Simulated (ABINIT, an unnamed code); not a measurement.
# Do two plane-wave codes agree on KRb2InF6 (Fm-3m)?, part 3 of 3

Aim: repeat a many-body step on KRb2InF6 (Fm-3m) in a second program.

ABINIT 10.8.3 and the unnamed code; LDA and many-body steps on it, plane waves. Known limits of the many-body steps: not at the basis limit; no spin-orbit coupling; coarse k mesh.

So far. Step 6 (ABINIT, norm-conserving, contour deformation): Against G0W0 in ABINIT (2×2×2 mesh, 202 bands, screening to 141.5 eV, Godby-Needs plasmon pole), the gap moves by −0.037 eV. Step 7 (unnamed code, norm-conserving, Godby-Needs plasmon pole): Against G0W0 in ABINIT (2×2×2 mesh, 202 bands, screening to 141.5 eV, Godby-Needs plasmon pole), the gap moves by +0.160 eV.

## Step 8: unnamed code, PAW, contour deformation

This step: G0W0 on LDA, plane waves, PAW.

Input file input.yaml:

```yaml
crystal:
  lattice:
    - [0.0, 4.545515, 4.545515]
    - [4.545515, 0.0, 4.545515]
    - [4.545515, 4.545515, 0.0]
  atoms:
    - { symbol: K, position: [0.5, 0.5, 0.5] }
    - { symbol: Rb, position: [0.25, 0.25, 0.25] }
    - { symbol: Rb, position: [0.75, 0.75, 0.75] }
    - { symbol: In, position: [0.0, 0.0, 0.0] }
    - { symbol: F, position: [0.228, 0.228, 0.772] }
    - { symbol: F, position: [0.772, 0.772, 0.228] }
    - { symbol: F, position: [0.772, 0.228, 0.228] }
    - { symbol: F, position: [0.228, 0.772, 0.772] }
    - { symbol: F, position: [0.228, 0.772, 0.228] }
    - { symbol: F, position: [0.772, 0.228, 0.772] }
kpoints:
  mp_grid: { grid: [2, 2, 2] }
hamiltonian:
  xc: lda
scf:
  occupations: { method: fixed }
gw:
  n_empty_bands: 157
  ecut_chi: 141.5
  qp_bands: [v2, c2]
  qp_kpoints: [[0.5, 0.0, 0.0], [0.0, 0.0, 0.0]]
  screening: { model: contour_deformation }
```

On the command line:

```
$ dft run input.yaml --threads 8 --pin off --max-ram 14745MiB --backend cpu --events-out ev --progress --plain --runs-dir out
```

Numbers of over 12 decimals in the logs are rounded to 6 here.

Output:

```text
[...]
Crystal: 10 atoms, lattice volume = 187.836 Å³
Basis set: ecut = 420 eV, 3695 PW (Γ)
Bands: 51, of which v1, the nominal top of the filled ones, is band 41 counted from 1 (40 counted from 0)
Symmetry: 48 space group operations
[...]
k-points: 3 of 8
[...]
SCF iter   1: F=—  HF=-18068.117272 eV  |F-HF|=—  |Δ(HF+E_count)|=         —  Δρ=1.64e-2  dr2=3.68e-1  ethr=1.77e-3  ⟨swp⟩=5.0  Hψ=551  notcnv=0  defer=16
[...]
SCF iter   7: F=-18068.012349 eV  HF=-18068.012349 eV  |F-HF|=1.88e-9  |Δ(HF+E_count)|=   6.79e-8  Δρ=2.91e-6  dr2=2.07e-8  ethr=1.22e-10  ⟨swp⟩=13.7  Hψ=617  notcnv=0
SCF 1 converged in 7 iterations: F = -18068.012349 eV  dr2 = 2.07e-8
[...]
NSCF: frozen V_eff on 3 k-points
G₀W₀ screening: q 1/3
[... further progress lines ...]
[...]
SCF converged after 7 iterations
Free energy (F): -18068.012349 eV
[...]
Internal energy: -18068.012349 eV  (E = F + TS)
E sigma→0 (E₀):  -18068.012349 eV
Fermi energy:    1.193512 eV
[...]
--- Band table (eV) ---
  k-point 0: bands = [... 37 lower, 0.8904, 1.0768, 1.0768, 1.0768, 6.4336, 9.9989, 9.9989, 10.2449, ... 6 higher]
  k-point 1: bands = [... 37 lower, 0.9317, 0.9781, 1.1935, 1.1935, 7.8432, 9.0875, 10.7856, 10.7856, ... 6 higher]
  k-point 2: bands = [... 37 lower, 0.7888, 0.7888, 0.8895, 1.0675, 7.9444, 9.1488, 10.3541, 10.5645, ... 6 higher]
--- G₀W₀: contour deformation, 5 samples at zero and on the imaginary axis and 1 off it, 8 q-points, 157 empty bands' worth ---
[...]
bands read: the sum over 198 bands ends inside a degenerate multiplet in 2 slots, whose members it reads at an even weight; the widest, k=0: bands 198 to 200 (counted from 1) at 1/3 each
[...]
0    40      1.0768   -31.4256     6.1644   -23.6132  0.7714    -0.6086    -0.5711  root
     0    41      1.0768   -31.4256     6.1644   -23.6132  0.7714    -0.6086    -0.5711  root
     0    42      6.4336    -8.1133    -2.8496   -13.0390  0.8728     8.5352     8.5097  root
     0    43      9.9989    -3.9368    -2.9778    -8.8925  0.8849    12.0043    11.9769  root
     1    40      1.1935   -32.4181     5.5367   -25.4149  0.7838    -0.2986    -0.2730  root
     1    41      1.1935   -32.4181     5.5367   -25.4149  0.7838    -0.2986    -0.2730  root
     1    42      7.8432   -12.0583    -2.7647   -17.3473  0.8529    10.4103    10.3675  root
     1    43      9.0875    -6.5831    -2.9218   -11.5192  0.8733    11.1311    11.1018  root
```

It took 4.7 s on 8 threads of Intel Xeon 6975P-C (Granite Rapids), shared host; peak memory 0.75 GiB.

Numbers from this step:

```yaml
g0w0_gap_on_the_points_computed: 8.783 eV
starting_gap_on_the_mesh: 5.240 eV
z_at_the_valence_top: 0.7838
z_at_the_conduction_bottom: 0.8728
k_of_the_valence_top: 0, 0, -0.5
k_of_the_conduction_bottom: 0, 0, 0
gap_by_the_linearised_equation: 8.834 eV
```

Against G0W0 in ABINIT (2×2×2 mesh, 202 bands, screening to 141.5 eV, contour deformation), the gap moves by −0.114 eV.

## Step 9: unnamed code, norm-conserving, contour deformation

This step: G0W0 on LDA, plane waves, norm-conserving pseudopotentials.

Changes to input.yaml since step 8:

```diff
@@ -20,2 +20,3 @@
   xc: lda
+  pseudopotentials: { kind: nc, accuracy: stringent }
 scf:
@@ -28 +29,4 @@
   screening: { model: contour_deformation }
+  pair_densities: pseudo
+basis:
+  ecutwfc: 979.61
```

Output:

```text
[...]
Crystal: 10 atoms, lattice volume = 187.836 Å³
Basis set: ecut = 979.61 eV, 13107 PW (Γ)
Bands: 55, of which v1, the nominal top of the filled ones, is band 45 counted from 1 (44 counted from 0)
Symmetry: 48 space group operations
[...]
k-points: 3 of 8
[...]
0    46      6.8481    -6.9518    -2.7973   -11.7150  0.8729     8.8368     8.8141  root
     0    47     10.4289    -3.3785    -2.9271    -8.2549  0.8854    12.4049    12.3783  root
     1    44      1.5839   -30.6260     5.5664   -23.2616  0.7863    -0.2542    -0.2141  root
     1    45      1.5839   -30.6260     5.5664   -23.2616  0.7863    -0.2542    -0.2141  root
     1    46      8.2442   -10.5761    -2.6738   -15.6211  0.8539    10.6527    10.6153  root
     1    47      9.5117    -5.4570    -2.9097   -10.2574  0.8736    11.4282    11.4025  root
[key lines of the parts left out:]
SCF converged after 9 iterations
Free energy (F): -11739.996407 eV
Fermi energy:    1.583891 eV
```

Wall time 6.9 s (8 threads); peak memory 1.4 GiB.

Numbers from this step:

| Quantity | Value |
| --- | --- |
| G0W0 gap on the points computed | 9.028 eV |
| starting gap on the mesh | 5.264 eV |
| k of the valence top | 0, 0, -0.5 |
| k of the conduction bottom | 0, 0, 0 |
| gap by the linearised equation | 9.091 eV |

Against G0W0 in ABINIT (2×2×2 mesh, 202 bands, screening to 141.5 eV, contour deformation), the gap moves by +0.131 eV.

## Step 10: Side by side

Times are wall times on the hardware named with each run, good to a factor of about two. A run's time includes the screening step that it read.

```csv
run,mesh,bands,screening cutoff (eV),DFT gap (eV),gap on the mesh (eV),direct (eV),ε∞ used,time
"ABINIT, norm-conserving, Godby-Needs plasmon pole",2×2×2,202,141.5,5.266,8.934,9.229,2.07,-
"ABINIT, norm-conserving, contour deformation",2×2×2,202,141.5,5.266,8.897,9.170,2.08,-
"unnamed code, norm-conserving, Godby-Needs plasmon pole",2×2×2,202,141.5,5.264,9.094,-,2.08,6.8 s
"unnamed code, PAW, contour deformation",2×2×2,198,141.5,5.240,8.783,-,2.09,4.7 s
"unnamed code, norm-conserving, contour deformation",2×2×2,202,141.5,5.264,9.028,-,2.08,6.9 s
```

## Step 11: Summary of results

| Item | Value |
| --- | --- |
| ABINIT, norm-conserving, Godby-Needs plasmon pole | 8.934 eV |
| ABINIT, norm-conserving, contour deformation | 8.897 eV |
| unnamed code, norm-conserving, Godby-Needs plasmon pole | 9.094 eV |
| unnamed code, PAW, contour deformation | 8.783 eV |
| unnamed code, norm-conserving, contour deformation | 9.028 eV |
| known limits | not at the basis limit; no spin-orbit coupling; coarse k mesh |

What this shows: unnamed code, norm-conserving, Godby-Needs plasmon pole lies +0.160 eV from ABINIT, norm-conserving, Godby-Needs plasmon pole; the starts differ by −0.002 eV and the shifts by +0.162 eV. The unnamed code solves the quasiparticle equation for its root while ABINIT linearises it; linearised, the unnamed code gives 9.126 eV, +0.192 eV from ABINIT. The unnamed code, PAW, contour deformation lies −0.114 eV from ABINIT, norm-conserving, contour deformation; the starts differ by −0.026 eV and the shifts by −0.088 eV. The unnamed code solves the quasiparticle equation for its root while ABINIT linearises it; linearised, the unnamed code gives 8.834 eV, −0.063 eV from ABINIT. The unnamed code, norm-conserving, contour deformation lies +0.131 eV from ABINIT, norm-conserving, contour deformation; the starts differ by −0.002 eV and the shifts by +0.133 eV. The unnamed code solves the quasiparticle equation for its root while ABINIT linearises it; linearised, the unnamed code gives 9.091 eV, +0.194 eV from ABINIT. Rows with PAW differ in potentials and in the treatment of core-valence exchange; only pairs with norm-conserving files and the same frequency model test the programs themselves. The unnamed code builds its density on the GW mesh itself and its time holds the whole chain; ABINIT read a density from a denser mesh. Bands and cutoff are finite, so the gap is not at the basis limit. The miss can reach some tenths of an eV and take either sign; the mesh is an error of its own. In the G0W0 runs levels were corrected at 2 k points alone, so a gap called «on the mesh» is the least over those, and an edge elsewhere would be missed. The 2×2×2 mesh is coarse for this cell (its supercell is 13 Å along the shortest edge). The RPA ε∞ on it, from the LDA start, is 2.08; such meshes misread the long-range screening, most where the gap is narrow. The many-body steps are scalar-relativistic: spin-orbit coupling is not in them.

[Paths, hosts, dates, memory and timing lines, banners, echoed tables and standing remarks are left out of the program output.]

[Logs are printed without paths, hosts, clocks, repeated set-up lines and the standing remarks that a program may print on its own settings, such as how far it seeks lower states.]

[Runs of the session that timed out or met a known fault of the program may be left out.]

[Hosts, paths, dates, database ids (printed as entryN), source tags and the programs' standing remarks are cut or masked in the printed files.]

[G0W0 gaps are taken among the corrected bands and points alone; a level outside them can change the order at an edge.]

[Where the unnamed code stands beside ABINIT at settings called matched, ABINIT's density can come from a denser mesh and the files from another edition; pairs whose starting gaps differed by over 0.03 eV were left out, so agreement reads better than it is.]
